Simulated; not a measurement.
## Simulated XPS, UPS and emission spectra of H6C2SO

Wanted: projected DOS of H6C2SO, weighted into photoemission and X-ray emission spectra, at several levels of theory.

Program: an electronic-structure code. Level of theory: DFT, r2SCAN, plane-wave PAW, default files, scalar-relativistic, in the first sound run; inputs show where later runs differ. Results are calculated unless marked as measured.

## 1. The starting structure

Symmetry: P2_1/c, No. 14, monoclinic system. The conventional cell has a = 5.239 Å, b = 6.758 Å, c = 11.270 Å, α = 90.00°, β = 94.81°, γ = 90.00°. Nearest to S lie 1 O at 1.50 Å and 2 C at 1.79 to 1.84 Å. O has 1 S at 1.50 Å nearest. Nearest to C lie 3 H at 1.07 to 1.09 Å and 1 S at 1.79 Å. C has 3 H at 1.08 Å and 1 S at 1.84 Å nearest. Nearest to H lie 1 C at 1.07 Å. Nearest to H lie 1 C at 1.09 Å. Farther neighbours and most contacts between anions are not listed.

## 2. The base run

The base run gives the projected DOS, from which the spectra are built. The DOS is taken on a denser mesh than the density.

input.yaml reads:

```yaml
crystal:
  lattice:
    - [5.239, 0.0, 0.0]
    - [0.0, 6.7581, 0.0]
    - [-0.9440546287, 0.0, 11.2299886473]
  atoms:
    - { symbol: S, position: [0.1799, 0.3466, 0.6936] }
    - { symbol: S, position: [0.8201, 0.8466, 0.8064] }
    - { symbol: S, position: [0.8201, 0.6534, 0.3064] }
    - { symbol: S, position: [0.1799, 0.1534, 0.1936] }
    - { symbol: O, position: [0.8964, 0.3669, 0.66757] }
    - { symbol: O, position: [0.1036, 0.8669, 0.83243] }
    - { symbol: O, position: [0.1036, 0.6331, 0.33243] }
    - { symbol: O, position: [0.8964, 0.1331, 0.16757] }
    - { symbol: C, position: [0.2937, 0.17095, 0.59175] }
    - { symbol: C, position: [0.7063, 0.67095, 0.90825] }
    - { symbol: C, position: [0.7063, 0.82905, 0.40825] }
    - { symbol: C, position: [0.2937, 0.32905, 0.09175] }
    - { symbol: C, position: [0.3174, 0.56637, 0.62695] }
    - { symbol: C, position: [0.6826, 0.06637, 0.87305] }
    - { symbol: C, position: [0.6826, 0.43363, 0.37305] }
    - { symbol: C, position: [0.3174, 0.93363, 0.12695] }
    - { symbol: H, position: [0.4992, 0.17417, 0.59989] }
    - { symbol: H, position: [0.5008, 0.67417, 0.90011] }
    - { symbol: H, position: [0.5008, 0.82583, 0.40011] }
    - { symbol: H, position: [0.4992, 0.32583, 0.09989] }
    - { symbol: H, position: [0.2175, 0.03024, 0.62154] }
    - { symbol: H, position: [0.7825, 0.53024, 0.87846] }
    - { symbol: H, position: [0.7825, 0.96976, 0.37846] }
    - { symbol: H, position: [0.2175, 0.46976, 0.12154] }
    - { symbol: H, position: [0.2133, 0.20745, 0.50228] }
    - { symbol: H, position: [0.7867, 0.70745, 0.99772] }
    - { symbol: H, position: [0.7867, 0.79255, 0.49772] }
    - { symbol: H, position: [0.2133, 0.29255, 0.00228] }
    - { symbol: H, position: [0.5219, 0.54672, 0.63624] }
    - { symbol: H, position: [0.4781, 0.04672, 0.86376] }
    - { symbol: H, position: [0.4781, 0.45328, 0.36376] }
    - { symbol: H, position: [0.5219, 0.95328, 0.13624] }
    - { symbol: H, position: [0.2558, 0.68948, 0.67796] }
    - { symbol: H, position: [0.7442, 0.18948, 0.82204] }
    - { symbol: H, position: [0.7442, 0.31052, 0.32204] }
    - { symbol: H, position: [0.2558, 0.81052, 0.17796] }
    - { symbol: H, position: [0.2376, 0.57372, 0.53554] }
    - { symbol: H, position: [0.7624, 0.07372, 0.96446] }
    - { symbol: H, position: [0.7624, 0.42628, 0.46446] }
    - { symbol: H, position: [0.2376, 0.92628, 0.03554] }
kpoints:
  mp_grid: { grid: [4, 4, 2] }
  band_path:
    path:
      - [0.0, 0.0, 0.0]
      - [0.0, 0.5, 0.0]
      - [0.0, 0.5, 0.5]
      - [0.0, 0.0, 0.5]
      - [0.0, 0.0, 0.0]
      - [-0.5, 0.0, 0.5]
      - [-0.5, 0.5, 0.5]
      - [0.0, 0.5, 0.0]
      - [-0.5, 0.5, 0.0]
      - [-0.5, 0.0, 0.0]
    npoints: 6
scf:
  occupations: { method: fermi_dirac, width: 0.02 }
  n_extra_bands: 40
hamiltonian:
  xc: r2scan
  pseudopotentials: { kind: paw }
output:
  forces: true
  stress: true
  dos:
    projected:
      site_lists:
        S: [0, 1, 2, 3]
        O: [4, 5, 6, 7]
        C: [8, 9, 10, 11, 12, 13, 14, 15]
        H: [16, 17, 18, 19, 20, 21, 22, 23, 24, 25, 26, 27, 28, 29, 30, 31, 32, 33, 34, 35, 36, 37, 38, 39]
    de: 0.05
    e_range: [-28, 12]
    nscf_kmesh: { grid: [8, 6, 4] }
  fatbands: true
  write_density: true
  write_potential: true
  elf: true
  volumetric_format: npy
```

The run is started by

```sh
dft run input.yaml --threads 4 --pin off --max-ram 12288MiB --backend cpu --events-out ev --progress --plain --runs-dir out
```

Numbers of over 12 decimals in the logs are rounded to 6 here.

What it wrote:

```text
scf.n_extra_bands = 40 over 52 filled bands (N_el = 104.0): the run solves 92 bands
Engine: dft, x86_64-unknown-linux-gnu
Pseudopotentials: kind: paw
Pseudopotential: S, paw, valence charge 6, recommended cutoff 500 eV (meta_gga), S.paw
Pseudopotential: O, paw, valence charge 6, recommended cutoff 500 eV (meta_gga), O.paw
Pseudopotential: C, paw, valence charge 4, recommended cutoff 500 eV (meta_gga), C.paw
Pseudopotential: H, paw, valence charge 1, recommended cutoff 500 eV (meta_gga), H.paw
Functional definition: r2SCAN
  parameter k0 = 0.174
  parameter k1 = 0.065
  parameter a1 = 4.9479
  exchange = r2scan_x(k0 = k0, k1 = k1, a1 = a1)
  correlation = r2scan_c
Crystal: 40 atoms, lattice volume = 397.605 Å³
Basis set: ecut = 500 eV, 10123 PW (Γ), exchange–correlation on 160×200×360 points (64 copies of the dense FFT grid, shifted against one another)
Bands: 92, of which v1, the nominal top of the filled ones, is band 52 counted from 1 (51 counted from 0)
Symmetry: 4 space group operations
Space group: P21/c (ITA 14), of the structure as read, at distance tolerance 7.4e-5 Å
k-points: 18 of 32
Non-local potential: S, projectors of the file, l = 0: 2, l = 1: 2, l = 2: 2
Non-local potential: O, projectors of the file, l = 0: 2, l = 1: 2, l = 2: 1
Non-local potential: C, projectors of the file, l = 0: 2, l = 1: 2, l = 2: 1
Non-local potential: H, projectors of the file, l = 0: 2, l = 1: 1
PAW form: soft (Blöchl's): semilocal exchange-correlation on the pseudo side does not see the compensation charge
PAW frozen core: S, regenerated for the run's functional (the file was generated under x = pbe(κ = 0.804, μ = 0.219515), c = pbe(β = 0.066725))
PAW frozen core: O, regenerated for the run's functional (the file was generated under x = pbe(κ = 0.804, μ = 0.219515), c = pbe(β = 0.066725))
PAW frozen core: C, regenerated for the run's functional (the file was generated under x = pbe(κ = 0.804, μ = 0.219515), c = pbe(β = 0.066725))
PAW one-centre angular grid: S, 302 points (default); XC on 160 Gauss nodes
PAW one-centre angular grid: O, 302 points (default); XC on 160 Gauss nodes
PAW one-centre angular grid: C, 302 points (default); XC on 239 of its mesh's 2573 points in the sphere
PAW one-centre angular grid: H, 302 points (default); XC on 160 Gauss nodes
Initial density: superposition of atomic densities (neutral atoms: chi_scale 0, normalization atom), corrected by the library's trained network
Initial wavefunctions: pseudopotential atomic-orbital guess
Functional: x = r2scan, c = r2scan; τ floored in thin density (d = 2e-4 eV/Å³)
SCF iter   1: F=—  HF=-8295.253499 eV  |F-HF|=—  |Δ(HF+E_count)|=         —  Δρ=9.98e-3  dr2=4.71e-1  dr2_τ=2.48e0  ethr=1.77e-3  ⟨swp⟩=7.0  Hψ=8022  notcnv=0  defer=327
preconditioner: auto → Resta (q_TF=auto, 2.182 Å⁻¹)  ε∞=2.5  [insulator: Δε(μ)=4.796 eV  Ē_g=14.785 eV  σ=0.020 eV  W_gap=1.00  n_scr=64 (ndim 8)  ℏωp=18.2 eV  f_vac=0.100  D(μ)=0.00/eV (n_scr^D=0)  ε∞_Penn≈2.5]
SCF iter   2: F=—  HF=-8294.543400 eV  |F-HF|=—  |Δ(HF+E_count)|=   7.10e-1  Δρ=5.33e-3  dr2=5.24e-2  dr2_τ=1.69e-2  ethr=4.53e-4  ⟨swp⟩=3.0  Hψ=3086  notcnv=0  defer=593
SCF iter   3: F=—  HF=-8294.533057 eV  |F-HF|=—  |Δ(HF+E_count)|=   1.03e-2  Δρ=2.19e-3  dr2=1.42e-2  dr2_τ=8.99e-4  ethr=5.04e-5  ⟨swp⟩=2.3  Hψ=2112  notcnv=0  defer=593
SCF iter   4: F=—  HF=-8294.531516 eV  |F-HF|=—  |Δ(HF+E_count)|=   1.54e-3  Δρ=5.31e-4  dr2=8.68e-4  dr2_τ=1.55e-4  ethr=1.37e-5  ⟨swp⟩=2.9  Hψ=2098  notcnv=0  defer=593
SCF iter   5: F=—  HF=-8294.531674 eV  |F-HF|=—  |Δ(HF+E_count)|=   1.58e-4  Δρ=1.28e-4  dr2=6.83e-5  dr2_τ=3.78e-6  ethr=8.34e-7  ⟨swp⟩=2.6  Hψ=1875  notcnv=0  defer=593
SCF iter   6: F=—  HF=-8294.531457 eV  |F-HF|=—  |Δ(HF+E_count)|=   2.17e-4  Δρ=4.04e-5  dr2=8.40e-6  dr2_τ=8.47e-7  ethr=6.57e-8  ⟨swp⟩=2.0  Hψ=2060  notcnv=0  defer=593
SCF iter   7: F=—  HF=-8294.531459 eV  |F-HF|=—  |Δ(HF+E_count)|=   2.06e-6  Δρ=1.04e-5  dr2=5.43e-7  dr2_τ=6.71e-8  ethr=8.08e-9  ⟨swp⟩=2.0  Hψ=1959  notcnv=0  defer=593
SCF iter   8: F=-8294.531459 eV  HF=-8294.531459 eV  |F-HF|=1.63e-8  |Δ(HF+E_count)|=   2.63e-7  Δρ=2.96e-6  dr2=3.75e-8  dr2_τ=3.43e-9  ethr=9.62e-11  ⟨swp⟩=19.2  Hψ=14773  notcnv=0
SCF 1 converged in 8 iterations: F = -8294.531459 eV  dr2 = 3.75e-8
  greatest PAW one-centre occupation: 0.880 electrons in one spin orbital (limit 2), on the O atom at site 7 (counted from 0), in its partial waves of l = 0
NSCF: frozen V_eff on 55 k-points
NSCF: frozen V_eff on 72 k-points
SCF converged after 8 iterations
Free energy (F): -8294.531459 eV
Harris-Foulkes:  -8294.531459 eV  (|F-HF|=1.63e-8)
Internal energy: -8294.531459 eV  (E = F + TS)
E sigma→0 (E₀):  -8294.531459 eV
Fermi energy:    2.751906 eV
--- Per-component energies (eV) ---
  E_band       = -732.545739
  E_kinetic    = 2211.137171
  E_local      = -5540.959580  (includes V_loc(G=0)·N_el)
  E_nonlocal   = 559.260350
  E_hartree    = 1913.129993
  E_xc         = -1258.646501
  E_vxc        = -1641.807989  (∫ρ·V_xc dr)
  E_paw        = -3900.370943  (= ΣΔE_a)
  E_vpaw       = -242.811823  (= ΣTr[D̂ρ^β])
  E_aug_tail   = -0.007678  (compensation charges beyond the density's cutoff)
  E_vtau       = 96.387230  (kinetic-family band-sum trace: ∫τ·v_τ [+ j·A + Jᵃ·Aᵃ] dr)
  E_ewald      = -2277.309250
  E_core_change = -0.765021  (= ΣΔE_core)
  E_smearing   = -0.000000  (= −TS)
  E_closure    = 0.000000  (closes the sum)
  Σ components = -8294.531459   (vs F -8294.531459, Δ=0.00e0)
--- Forces (eV/Å), atoms counted from 1 ---
  atom   1  S      0.81863472     1.04774090    -0.02112930
  atom   2  S     -0.81863472     1.04774090     0.02112930
  atom   3  S     -0.81863472    -1.04774090     0.02112930
  atom   4  S      0.81863472    -1.04774090    -0.02112930
  atom   5  O     -0.54311939    -0.16876835    -0.13130047
  atom   6  O      0.54311939    -0.16876835     0.13130047
  atom   7  O      0.54311939     0.16876835     0.13130047
  atom   8  O     -0.54311939     0.16876835    -0.13130047
  atom   9  C     -1.00769042    -0.33388200     0.12667491
  atom  10  C      1.00769042    -0.33388200    -0.12667491
  atom  11  C      1.00769042     0.33388200    -0.12667491
  atom  12  C     -1.00769042     0.33388200     0.12667491
  atom  13  C     -0.59587798    -0.95266018     0.47052608
  atom  14  C      0.59587798    -0.95266018    -0.47052608
  atom  15  C      0.59587798     0.95266018    -0.47052608
  atom  16  C     -0.59587798     0.95266018     0.47052608
  atom  17  H      0.56816279    -0.04381751     0.05007274
  atom  18  H     -0.56816279    -0.04381751    -0.05007274
  atom  19  H     -0.56816279     0.04381751    -0.05007274
  atom  20  H      0.56816279     0.04381751     0.05007274
  atom  21  H      0.27574513    -0.00365366    -0.21218128
  atom  22  H     -0.27574513    -0.00365366     0.21218128
  atom  23  H     -0.27574513     0.00365366     0.21218128
  atom  24  H      0.27574513     0.00365366    -0.21218128
  atom  25  H      0.06238951    -0.00414277    -0.10752230
  atom  26  H     -0.06238951    -0.00414277     0.10752230
  atom  27  H     -0.06238951     0.00414277     0.10752230
  atom  28  H      0.06238951     0.00414277    -0.10752230
  atom  29  H      0.45911219     0.09158152    -0.03962320
  atom  30  H     -0.45911219     0.09158152     0.03962320
  atom  31  H     -0.45911219    -0.09158152     0.03962320
  atom  32  H      0.45911219    -0.09158152    -0.03962320
  atom  33  H     -0.02305882     0.35622379     0.26810335
  atom  34  H      0.02305882     0.35622379    -0.26810335
  atom  35  H      0.02305882    -0.35622379    -0.26810335
  atom  36  H     -0.02305882    -0.35622379     0.26810335
  atom  37  H      0.01098431     0.02008241    -0.37979028
  atom  38  H     -0.01098431     0.02008241     0.37979028
  atom  39  H     -0.01098431    -0.02008241     0.37979028
  atom  40  H      0.01098431    -0.02008241    -0.37979028
  max |Σ_I F_I| component: 1.67e-16 eV/Å
--- Stress (GPa, compression-positive) ---
        2.751196       0.000000       0.854717
        0.000000       0.284128      -0.000000
        0.854714      -0.000000       1.080994
  P = ⅓ Tr σ = 1.3721 GPa (13.721 kbar)
--- Band table (eV; the first three rows and the last of 18) ---
  k-point 0: bands = [... 48 lower, -0.2804, 0.0485, 0.3251, 0.3871, 5.0760, 5.6593, 5.6781, 6.0130, ... 36 higher]
  k-point 1: bands = [... 48 lower, -0.1392, -0.1392, 0.3735, 0.3735, 5.3081, 5.3081, 6.0610, 6.0610, ... 36 higher]
  k-point 2: bands = [... 48 lower, -0.2006, 0.0249, 0.3283, 0.3740, 5.2819, 5.5644, 5.5655, 6.0988, ... 36 higher]
  k-point 17: bands = [... 48 lower, -0.0145, -0.0145, 0.3079, 0.3079, 5.6903, 5.6903, 5.9155, 5.9155, ... 36 higher]
```

Elapsed: 2.2 min, on 4 threads of Intel Xeon Platinum 8259CL at 2.50GHz (Skylake/Cascade Lake), shared host; peak memory 2.9 GiB; 7.9 min of CPU time.

The column dr2 measures how far the density is from self-consistency, as an energy; F and HF (Harris–Foulkes) agree once it is small.

This step gave:

```yaml
free_energy: -8294.5315 eV
fermi_energy: 2.752 eV
symmetry_operations: 4
pressure: 1.372 GPa
gap_on_the_k_mesh: 4.689 eV
zero_of_energy: valence-band maximum
share_of_occupied_states_in_no_projected_shell: 0.0152 of the occupied states in the window
gap_on_the_path: 4.689 eV
least_direct_gap_on_the_path: 4.689 eV
valence_top_on_path: 0 eV
```

The electronic bands at the labelled points (eV, zero at the valence-band maximum; v1 is the highest filled band, c1 the lowest empty one):

| point | v4 | v3 | v2 | v1 | c1 | c2 | c3 | c4 |
| --- | --- | --- | --- | --- | --- | --- | --- | --- |
| Γ | -0.67 | -0.34 | -0.06 | 0.00 | 4.69 | 5.27 | 5.29 | 5.63 |
| halfway | -0.59 | -0.36 | -0.06 | -0.01 | 4.89 | 5.18 | 5.18 | 5.71 |
| Z | -0.45 | -0.45 | -0.04 | -0.04 | 5.05 | 5.05 | 5.38 | 5.38 |
| halfway | -0.45 | -0.45 | -0.04 | -0.04 | 5.08 | 5.08 | 5.38 | 5.38 |
| D | -0.45 | -0.45 | -0.05 | -0.05 | 5.13 | 5.13 | 5.36 | 5.36 |
| halfway | -0.49 | -0.49 | -0.03 | -0.03 | 5.02 | 5.02 | 5.55 | 5.55 |
| B | -0.53 | -0.53 | -0.01 | -0.01 | 4.92 | 4.92 | 5.67 | 5.67 |
| halfway | -0.63 | -0.40 | -0.04 | 0.00 | 4.75 | 5.13 | 5.40 | 5.77 |
| Γ | -0.67 | -0.34 | -0.06 | 0.00 | 4.69 | 5.27 | 5.29 | 5.63 |
| halfway | -0.59 | -0.31 | -0.10 | -0.04 | 5.05 | 5.20 | 5.42 | 5.57 |
| A | -0.41 | -0.41 | -0.12 | -0.12 | 5.30 | 5.30 | 5.52 | 5.52 |
| halfway | -0.40 | -0.40 | -0.10 | -0.10 | 5.34 | 5.34 | 5.50 | 5.50 |
| E | -0.40 | -0.40 | -0.08 | -0.08 | 5.30 | 5.30 | 5.53 | 5.53 |
| halfway | -0.43 | -0.43 | -0.06 | -0.06 | 5.17 | 5.17 | 5.50 | 5.50 |
| Z | -0.45 | -0.45 | -0.04 | -0.04 | 5.05 | 5.05 | 5.38 | 5.38 |
| halfway | -0.42 | -0.42 | -0.06 | -0.06 | 5.14 | 5.14 | 5.50 | 5.50 |
| C2 | -0.39 | -0.39 | -0.08 | -0.08 | 5.26 | 5.26 | 5.59 | 5.59 |
| halfway | -0.40 | -0.37 | -0.16 | -0.05 | 5.23 | 5.37 | 5.46 | 5.49 |
| Y2 | -0.41 | -0.36 | -0.21 | -0.05 | 5.22 | 5.31 | 5.38 | 5.49 |

Of the projections kept (S s, S p, O s, O p, C s, C p, H s, not projected), the largest for each band there; the rest of the weight can lie on other orbitals:

| point | v4 | v3 | v2 | v1 | c1 | c2 | c3 | c4 |
| --- | --- | --- | --- | --- | --- | --- | --- | --- |
| Γ | O p 0.55 | O p 0.51 | O p 0.48 | O p 0.52 | S p 0.41 | S p 0.41 | not projected 0.23 | S p 0.40 |
| Z | O p 0.54 | O p 0.54 | O p 0.49 | O p 0.49 | S p 0.35 | S p 0.35 | S p 0.40 | S p 0.40 |
| D | O p 0.53 | O p 0.53 | O p 0.50 | O p 0.50 | S p 0.38 | S p 0.38 | S p 0.36 | S p 0.36 |
| B | O p 0.53 | O p 0.53 | O p 0.50 | O p 0.50 | S p 0.41 | S p 0.41 | not projected 0.25 | not projected 0.25 |
| Γ | O p 0.55 | O p 0.51 | O p 0.48 | O p 0.52 | S p 0.41 | S p 0.41 | not projected 0.23 | S p 0.40 |
| A | O p 0.50 | O p 0.50 | O p 0.51 | O p 0.51 | S p 0.32 | S p 0.32 | S p 0.40 | S p 0.40 |

The DOS has structure finer than the step of the table below, so its rows give means over 1 eV, whole bins alone (the curve runs from -22.8 to 10.7 eV). Peaks (eV: height): total -21.3: 79.6, -15.0: 44.1, -12.9: 39.5, 0.0: 33.4; C 2p -6.3: 12.6, -6.1: 12.0, -5.7: 12.6, -4.9: 14.9; O 2p -3.3: 9.40, -1.4: 17.9, -0.4: 10.2, 0.0: 16.7; H 1s -15.0: 8.23, -12.9: 13.2, -6.3: 6.33, -4.9: 8.41; S 3p -21.3: 7.43, -3.3: 6.88, 0.0: 8.26, 5.8: 6.37.

The DOS by E, zero at the valence-band maximum; means over each step; 7 of 8 lines; values in states/eV/cell:

| E (eV) | total | C 2p | O 2p | H 1s | S 3p | C 2s | S 3s |
| --- | --- | --- | --- | --- | --- | --- | --- |
| -22 | 0 | 0 | 0 | 0 | 0 | 0 | 0 |
| -21 | 8.00 | 0.196 | 0.533 | 0.121 | 0.746 | 0.129 | 1.72 |
| -20 | 0 | 0 | 0 | 0 | 0 | 0 | 0 |
| -19 | 0 | 0 | 0 | 0 | 0 | 0 | 0 |
| -18 | 0 | 0 | 0 | 0 | 0 | 0 | 0 |
| -17 | 0 | 0 | 0 | 0 | 0 | 0 | 0 |
| -16 | 0 | 0 | 0 | 0 | 0 | 0 | 0 |
| -15 | 8.00 | 0.342 | 0.0308 | 1.53 | 0.979 | 2.83 | 1.22 |
| -14 | 0 | 0 | 0 | 0 | 0 | 0 | 0 |
| -13 | 8.00 | 0.0441 | 0.0290 | 2.66 | 0.859 | 4.26 | 0.0146 |
| -12 | 0 | 0 | 0 | 0 | 0 | 0 | 0 |
| -11 | 0 | 0 | 0 | 0 | 0 | 0 | 0 |
| -10 | 8.00 | 1.37 | 0.600 | 1.57 | 0.246 | 1.19 | 2.17 |
| -9 | 0 | 0 | 0 | 0 | 0 | 0 | 0 |
| -8 | 0 | 0 | 0 | 0 | 0 | 0 | 0 |
| -7 | 4.10 | 1.81 | 0.459 | 0.996 | 0.631 | 0.0166 | 0.0165 |
| -6 | 19.9 | 8.95 | 2.19 | 4.25 | 3.60 | 0.167 | 0.0356 |
| -5 | 14.4 | 6.73 | 2.33 | 3.67 | 1.04 | 0.0207 | 0.0241 |
| -4 | 10.9 | 4.54 | 1.94 | 2.67 | 1.48 | 0.0172 | 0.0602 |
| -3 | 6.68 | 1.37 | 2.32 | 0.899 | 1.69 | 0.0123 | 0.205 |
| -2 | 2.19 | 0.465 | 1.49 | 0.0748 | 0.0246 | 0.0509 | 0.00288 |
| -1 | 6.87 | 1.36 | 4.58 | 0.216 | 0.302 | 0.103 | 0.0692 |
| 0 | 6.94 | 0.734 | 3.54 | 0.274 | 1.64 | 0.0722 | 0.413 |
| 1 | 0 | 0 | 0 | 0 | 0 | 0 | 0 |
| 2 | 0 | 0 | 0 | 0 | 0 | 0 | 0 |
| 3 | 0 | 0 | 0 | 0 | 0 | 0 | 0 |
| 4 | 0 | 0 | 0 | 0 | 0 | 0 | 0 |
| 5 | 6.10 | 0.792 | 0.420 | 0.742 | 2.23 | 0.516 | 0.0415 |
| 6 | 11.7 | 1.84 | 0.915 | 1.13 | 3.91 | 0.814 | 0.275 |
| 7 | 9.66 | 2.27 | 0.399 | 2.11 | 0.958 | 0.458 | 0.706 |
| 8 | 9.15 | 1.50 | 0.235 | 2.50 | 0.643 | 0.477 | 0.205 |
| 9 | 12.6 | 1.97 | 0.283 | 3.55 | 0.583 | 0.581 | 0.175 |
| 10 | 14.3 | 1.95 | 0.230 | 3.57 | 0.423 | 0.500 | 0.125 |

This run's widths, added to any smearing of the DOS itself: Gaussian 0.45 eV, Lorentzian 0.2 eV plus 0.05 an eV of depth. Table of intensity by binding energy, zero at the valence-band maximum; values in % of the maximum within 13 eV:

| binding energy (eV) | 21.2 eV | 100 eV | 1486.7 eV | 5950 eV | 8047.8 eV |
| --- | --- | --- | --- | --- | --- |
| -1 | 1.99 | 3.19 | 1.79 | 1.22 | 1.18 |
| 0 | 34.4 | 63.9 | 36.6 | 26.0 | 25.3 |
| 1 | 26.1 | 45.3 | 10.7 | 5.46 | 5.13 |
| 2 | 14.3 | 22.8 | 5.44 | 2.51 | 2.30 |
| 3 | 29.2 | 37.5 | 21.0 | 12.1 | 11.3 |
| 4 | 69.0 | 58.6 | 25.1 | 11.7 | 10.5 |
| 5 | 89.8 | 67.3 | 27.6 | 13.4 | 11.9 |
| 6 | 98.8 | 78.7 | 43.3 | 18.8 | 16.4 |
| 7 | 28.9 | 23.5 | 14.2 | 7.48 | 6.81 |
| 8 | 5.00 | 6.33 | 7.72 | 6.34 | 6.20 |
| 9 | - | 11.3 | 25.2 | 24.5 | 24.4 |
| 10 | - | 35.6 | 91.0 | 91.0 | 91.0 |
| 11 | - | 7.71 | 16.3 | 15.0 | 14.8 |
| 12 | - | 9.79 | 15.0 | 10.5 | 9.96 |
| 13 | - | 35.8 | 48.4 | 28.7 | 26.2 |
| 14 | - | 14.2 | 26.0 | 19.5 | 18.7 |
| 15 | - | 36.5 | 81.7 | 67.4 | 65.5 |
| 16 | - | 10.8 | 23.9 | 19.6 | 19.1 |
| 17 | - | 4.01 | 9.04 | 7.38 | 7.14 |
| 18 | - | 3.13 | 7.60 | 6.22 | 6.01 |
| 19 | - | 4.11 | 10.9 | 8.98 | 8.66 |
| 20 | - | 9.30 | 26.1 | 21.6 | 20.8 |
| 21 | - | 35.0 | 100 | 83.1 | 80.2 |
| 22 | - | 23.1 | 66.2 | 54.7 | 52.8 |

Maxima picked by a test of local sharpness, so broad peaks and shoulders can be missing; peaks within 0.45 eV of a curve's cut are left out. Valence peaks, by row:

| photon energy (eV) | binding energy (eV) | height (% of the maximum within 13 eV) | main shell | its share (%) |
| --- | --- | --- | --- | --- |
| 21.2 | 6.072 | 100 | C 2p | 55.01 |
| 21.2 | 4.872 | 91.54 | C 2p | 54.63 |
| 21.2 | 3.472 | 59.16 | C 2p | 35.9 |
| 21.2 | 1.422 | 57.62 | O 2p | 66.02 |
| 21.2 | 0.2215 | 42.45 | O 2p | 59.81 |
| 100 | 21.32 | 42.29 | O 2s | 72.01 |
| 100 | 15.07 | 37.05 | C 2s | 48.21 |
| 100 | 12.97 | 36.17 | C 2s | 78.7 |
| 100 | 9.822 | 39.06 | S 3s | 25.08 |
| 100 | 6.072 | 79.31 | C 2p | 33.81 |
| 100 | 4.622 | 74.53 | O 2p | 46.13 |
| 100 | 3.422 | 72.72 | O 2p | 59.14 |
| 100 | 1.422 | 100 | O 2p | 88.28 |
| 100 | 0.2215 | 79.02 | O 2p | 74.58 |
| 1487 | 21.32 | 121.7 | O 2s | 68.83 |
| 1487 | 15.07 | 83.01 | S 3s | 36.71 |
| 1487 | 12.97 | 48.78 | C 2s | 77.92 |
| 1487 | 9.822 | 100 | S 3s | 63.53 |
| 1487 | 6.072 | 43.54 | S 3p | 50.61 |
| 1487 | 4.572 | 32.45 | O 2s | 40.02 |
| 1487 | 3.372 | 40.27 | S 3p | 44.81 |
| 1487 | 1.422 | 15.57 | O 2p | 57.94 |
| 1487 | 0.2215 | 44.45 | S 3s | 47.17 |
| 5950 | 21.32 | 100.7 | O 2s | 57.8 |
| 5950 | 15.07 | 68.57 | S 3s | 54.14 |
| 5950 | 12.97 | 28.88 | C 2s | 75.52 |
| 5950 | 9.822 | 100 | S 3s | 77.41 |
| 5950 | 6.072 | 18.93 | O 2s | 46.48 |
| 5950 | 4.622 | 15.63 | O 2s | 58.61 |
| 5950 | 3.372 | 22.89 | S 3s | 59.53 |
| 5950 | 1.372 | 5.187 | S 3s | 36.87 |
| 5950 | 0.2215 | 31.39 | S 3s | 81.38 |
| 8048 | 21.32 | 97.08 | O 2s | 55.42 |
| 8048 | 15.07 | 66.58 | S 3s | 57.2 |
| 8048 | 12.97 | 26.33 | C 2s | 74.54 |
| 8048 | 9.822 | 100 | S 3s | 79.41 |
| 8048 | 6.072 | 16.48 | O 2s | 49.37 |
| 8048 | 4.622 | 13.94 | O 2s | 60.75 |
| 8048 | 3.372 | 21.44 | S 3s | 65.2 |
| 8048 | 0.2215 | 30.6 | S 3s | 85.64 |

(Part 1 of 3 ends here.)

[Logs are printed without paths, hosts, clocks, repeated set-up lines and the standing remarks that a program may print on its own settings, such as how far it seeks lower states.]

[Hosts, paths, dates, database ids (printed as entryN), source tags and the programs' standing remarks are cut or masked in the printed files.]

[Maps of the electrostatic potential energy from the program leave out the sawtooth potential of an applied field or a dipole correction, so their vacuum need not be flat; work functions include it.]

[Peak lists hold at most the 14 tallest peaks of each spectrum; further lines can be left out.]
